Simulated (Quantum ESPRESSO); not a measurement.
# O K ELNES/XANES of NaHO (Cmcm) from DFT, part 4 of 4

What does one-electron theory with a core hole give for the O K edge of NaHO (Cmcm)?

Quantum ESPRESSO 7.5; X-ray absorption near-edge structure, plane-wave PAW PBEsol, one-electron final states by a Lanczos continued fraction.

So far. Step 10 (Spectrum with FCH, other settings, O atom 3): The first core-hole run, which has the sound setting, is the one that is kept. Step 12 (Spectrum with XCH, O atom 3): The time allowed ran out, so this step gives no result.

## Step 14: Supercell with HCH, O atom 3

Level of this step: plane-wave PAW DFT, PBEsol, scalar-relativistic, self-consistent field (Quantum ESPRESSO).

The holes are 4.8 Å apart. Half a hole is Slater's transition state, a compromise that weakens the attraction.

Changed against the first core-hole run: core hole from full to half.

File scf.in:

```
&control
   calculation='scf', prefix='x', pseudo_dir='../pp', outdir='tmp', tprnfor=.true.
/
&system
   ibrav=0, nat=12, ntyp=4, nbnd=36
   ecutwfc=62, ecutrho=360
   occupations='fixed'
   tot_charge=0.5
/
&electrons
   conv_thr=1.2e-07, electron_maxstep=120
   mixing_beta=0.5
/
ATOMIC_SPECIES
Na 1.0 Na.pbesol-spnl-kjpaw.UPF
O0 1.0 O.pbesol-n-kjpaw-1shch.UPF
O 1.0 O.pbesol-n-kjpaw.UPF
H 1.0 H.pbesol-n-kjpaw.UPF
CELL_PARAMETERS angstrom
  3.36858739 0.00000000 3.35314460
  -3.36858739 0.00000000 3.35314460
  1.68429369 -5.45125842 0.00000000
ATOMIC_POSITIONS crystal
Na   0.29465550 0.95534450 0.32137800
Na   0.79465550 0.45534450 0.32137800
Na   0.70534450 0.04465550 0.67862200
Na   0.20534450 0.54465550 0.67862200
O0   0.80976282 0.94023718 0.26094870
O    0.30976282 0.44023717 0.26094870
O    0.19023718 0.05976282 0.73905130
O    0.69023718 0.55976282 0.73905130
H    0.14597817 0.10402183 0.91608732
H    0.64597817 0.60402183 0.91608732
H    0.85402183 0.89597817 0.08391268
H    0.35402183 0.39597817 0.08391268
K_POINTS automatic
4 4 4 0 0 0
```

Command:

```
$ OMP_NUM_THREADS=1 mpirun --oversubscribe --bind-to none -np 4 pw.x -nk 4 -in scf.in > scf.out
```

Log:

```text
     [... banner and references ...]
[banner, memory and clock lines left out]
using ibrav=0 with symmetry is DISCOURAGED, use correct ibrav instead

     G-vector sticks info

     bravais-lattice index     =            0
     lattice parameter (alat)  =       8.9819  a.u.
     unit-cell volume          =     831.0429 (a.u.)^3
     number of atoms/cell      =           12
     number of atomic types    =            4
     number of electrons       =        64.00
     number of Kohn-Sham states=           36
     kinetic-energy cutoff     =      62.0000  Ry
     charge density cutoff     =     360.0000  Ry
     scf convergence threshold =      1.2E-07
     mixing beta               =       0.5000
     number of iterations used =            8  plain     mixing
     Exchange-correlation= SLA  PW   PSX  PSC
                           (   1   4  10   8   0   0   0)

     celldm(1)=   8.981858  celldm(2)=   0.000000  celldm(3)=   0.000000
     celldm(4)=   0.000000  celldm(5)=   0.000000  celldm(6)=   0.000000

     crystal axes: (cart. coord. in units of alat)
               a(1) = (   0.708729   0.000000   0.705480 )
               a(2) = (  -0.708729   0.000000   0.705480 )
               a(3) = (   0.354365  -1.146910   0.000000 )

     reciprocal axes: (cart. coord. in units 2 pi/alat)
               b(1) = (  0.705488  0.217977  0.708737 )
               b(2) = ( -0.705488 -0.217977  0.708737 )
               b(3) = (  0.000000 -0.871908  0.000000 )

     PseudoPot. #1 for Na:     Pseudo is Projector augmented-wave + core cor, Zval =  9.0

     ../pp/O.pbesol-n-kjpaw-1shch.UPF
     Pseudo is Projector augmented-wave + core cor, Zval =  6.5
     Shape of augmentation charge: PSQ
[...]
Davidson diagonalization with overlap
     ethr =  5.86E-08,  avg # of iterations =  5.2

     total energy              =    -608.45259391 Ry
     estimated scf accuracy    <       0.00000119 Ry

     iteration # 11     ecut=    62.00 Ry     beta= 0.50
     Davidson diagonalization with overlap
     ethr =  1.86E-09,  avg # of iterations =  4.4

     End of self-consistent calculation

          k = 0.0000 0.0000 0.0000 (  6889 PWs)   bands (ev):

   -46.9676 -46.9612 -46.5456 -46.2389 -19.1260 -19.1016 -19.0998 -19.0994
   -19.0056 -19.0029 -18.7856 -18.6094 -18.6039 -18.4223 -18.3118 -18.3062
   -17.8492 -15.1421 -14.7364 -14.7181  -4.9934  -2.9446  -2.3404  -1.7539
    -1.4134  -1.3107   0.9095   0.9562   1.2978   1.3414   1.9823   2.0135
     4.8647  10.0104  10.3744  10.5367

     [... bands of 23 further k-points ...]

     highest occupied, lowest unoccupied level (ev):     2.0219    4.8647

!    total energy              =    -608.45259471 Ry
     total all-electron energy =     -1882.703974 Ry
     estimated scf accuracy    <       0.00000002 Ry

     The total energy is the sum of the following terms:
     one-electron contribution =    -351.23114414 Ry
     hartree contribution      =     203.77109236 Ry
     xc contribution           =     -90.92363090 Ry
     ewald contribution        =    -278.92919907 Ry
     one-center paw contrib.   =     -91.13971296 Ry

     convergence has been achieved in  11 iterations

     Forces acting on atoms (cartesian axes, Ry/au):

     atom    1 type  1   force =     0.00000627   -0.00370270   -0.00014997
     atom    2 type  1   force =     0.00000627   -0.00370270    0.00014997
     atom    3 type  1   force =    -0.00184659   -0.01050688   -0.00000000
[...]
atom   11 type  4   force =     0.00015598   -0.00706372    0.00000000
     atom   12 type  4   force =    -0.00011679    0.02565007   -0.00000000

     Total force =     0.054665     Total SCF correction =     0.000603

     XML data file, charge density, pseudopotentials, collected wavefunctions
```

It took 70 s on 4 MPI ranks of AMD EPYC 7571, shared host; peak memory 0.17 GiB.

Energy with the hole: -25615.493 eV, cores included.

## Step 15: Spectrum with HCH, O atom 3

Changed against the first core-hole run: core hole from full to half.

File xspectra.in:

```
&input_xspectra
   calculation='xanes_dipole', edge='K'
   prefix='x', outdir='tmp', xiabs=2, xe0=3.4433
   xonly_plot=.false., x_save_file='xanes.sav'
   xniter=3000, xcheck_conv=20, xerror=0.005
   xcoordcrys=.false., xepsilon(1)=1, xepsilon(2)=0, xepsilon(3)=0
/
&plot
   xnepoint=413, xemin=-10, xemax=45, terminator=.true., cut_occ_states=.true.
   xgamma=0.4
/
&pseudos
   filecore='../O.wfc'
/
&cut_occ
   cut_desmooth=0.1, cut_stepl=0.05, cut_stepu=0.05, cut_ierror=1e-5
/
5 5 4 0 0 0
```

Command:

```
$ OMP_NUM_THREADS=1 mpirun --oversubscribe --bind-to none -np 4 xspectra.x -nk 4 -in xspectra.in > xspectra.out
```

Log:

```text
     [... banner and references ...]
Reading input_file

     calculation: xanes_dipole

     xepsilon  [cartesian coordinates]:   1.000000   0.000000   0.000000

     xonly_plot: FALSE
        => complete calculation: Lanczos + spectrum plot

     filecore (core-wavefunction file): ../O.wfc

     main plot parameters:
        cut_occ_states: TRUE
        gamma_mode:  constant
        -> using xgamma [eV]:  0.40
        xemin [eV]: -10.00
        xemax [eV]:  45.00
        xnepoint:  413
        xe0 [eV]:   3.443300 (energy zero read in input file)

[...]
|-------------------------------------------------------------
 okvan= T
        |   Norm of the initial Lanczos vector: 0.11240326E+00
[...]
!   => CONVERGED at iter    660 with error=  0.00190258
        |-------------------------------------------------------------
     [... 7 further k-points ...]
        ! k-point #    10:  (-0.2822, -0.3052,  0.2835),  0.0200,   1
        |-------------------------------------------------------------
 okvan= T
        |   Norm of the initial Lanczos vector: 0.11240371E+00
[...]
|   Estimated error at iter    160:   0.26238168
        |   Estimated error at iter    180:   0.30114090
```

The job ended after 4.7 min (4 MPI ranks; peak memory 0.05 GiB).

The run was cut off at its time limit.

The time allowed ran out, so this step gives no result.

## Step 16: Supercell with FCH, O atom 3

Another set-up is tried: occupations to [fd, 0.1].

Changes to scf.in since step 14:

```diff
@@ -4,6 +4,6 @@
 &system
-   ibrav=0, nat=12, ntyp=4, nbnd=36
+   ibrav=0, nat=12, ntyp=4, nbnd=39
    ecutwfc=62, ecutrho=360
-   occupations='fixed'
-   tot_charge=0.5
+   occupations='smearing', smearing='fd', degauss=0.1
+   tot_charge=1
 /
@@ -15,3 +15,3 @@
 Na 1.0 Na.pbesol-spnl-kjpaw.UPF
-O0 1.0 O.pbesol-n-kjpaw-1shch.UPF
+O0 1.0 O.pbesol-n-kjpaw-1sch.UPF
 O 1.0 O.pbesol-n-kjpaw.UPF
```

Command:

```
$ OMP_NUM_THREADS=1 mpirun --oversubscribe --bind-to none -np 4 pw.x -nk 4 -in scf.in > scf.out
```

Log:

```text
     [... banner and references ...]
[banner, memory and clock lines left out]
using ibrav=0 with symmetry is DISCOURAGED, use correct ibrav instead

     G-vector sticks info

     bravais-lattice index     =            0
     lattice parameter (alat)  =       8.9819  a.u.
     unit-cell volume          =     831.0429 (a.u.)^3
     number of atoms/cell      =           12
     number of atomic types    =            4
     number of electrons       =        64.00
     number of Kohn-Sham states=           39
[...]
c_bands:  1 eigenvalues not converged
[...]
ethr =  4.16E-06,  avg # of iterations =  5.0

     total energy              =    -614.49369978 Ry
     estimated scf accuracy    <       0.00042810 Ry

     iteration #  8     ecut=    62.00 Ry     beta= 0.50
     Davidson diagonalization with overlap
     ethr =  6.69E-07,  avg # of iterations =  4.8

     total energy              =    -614.49390374 Ry
     estimated scf accuracy    <       0.00008031 Ry

     iteration #  9     ecut=    62.00 Ry     beta= 0.50
     Davidson diagonalization with overlap
```

The job ended after 62 s (4 MPI ranks; peak memory 0.05 GiB).

The run was cut off at its time limit.

The fault put into the input: the smearing is far too wide.

The first core-hole run, which has the sound setting, is the one that is kept.

## Step 17: Results

```yaml
absorber_and_edge: O K, atom 3 of the ground-state input (counted from 1)
surroundings: 1 H at 0.97 Å, 1 Na at 2.28 Å and 4 Na at 2.40 Å (distorted octahedral, site symmetry m2m)
highest_intensity_below_16_ev: 7.1 eV above the zero, height 1.72
photon_energy_of_the_zero_with_the_added_terms: 527.9 eV (raw 536.8 eV; PBEsol puts this hole about 2 eV below PBE, itself good to a few eV)
```

In words: The O K edge of atom 3, with 1 H at 0.97 Å, 1 Na at 2.28 Å and 4 Na at 2.40 Å (distorted octahedral, site symmetry m2m), has its highest intensity of the first 16 eV at 7.1 eV above the zero, near 535 eV in photon energy (PBEsol puts this hole about 2 eV below PBE, itself good to a few eV), 1.7 times the mean level of the first 20 eV (Lorentzian half width 0.4 eV). At the O K edge of atom 3 polarisation matters most near 1.8 eV, where the curves differ by 3.4 on this scale. The holes are only 4.8 Å apart, so the shape is probably not converged with cell size; no larger cell was run here. The structure is a computed Materials Project entry and may be a hypothetical form.

[Banner, clock and machine lines of the logs are left out without a mark of their own.]

[Logs are printed without paths, hosts, clocks, repeated set-up lines and the standing remarks that a program may print on its own settings, such as how far it seeks lower states.]

[Hosts, paths, dates, database ids (printed as entryN), source tags and the programs' standing remarks are cut or masked in the printed files.]

[Lists of maxima count a maximum above −3 eV only where it reaches 4 % of the highest in the window and stands out from its surroundings by 2 % of it (1.5 % where it reaches 55 %); shoulders and weaker maxima are passed over, and of the rest the first, up to two pre-edge ones and the few strongest are named.]
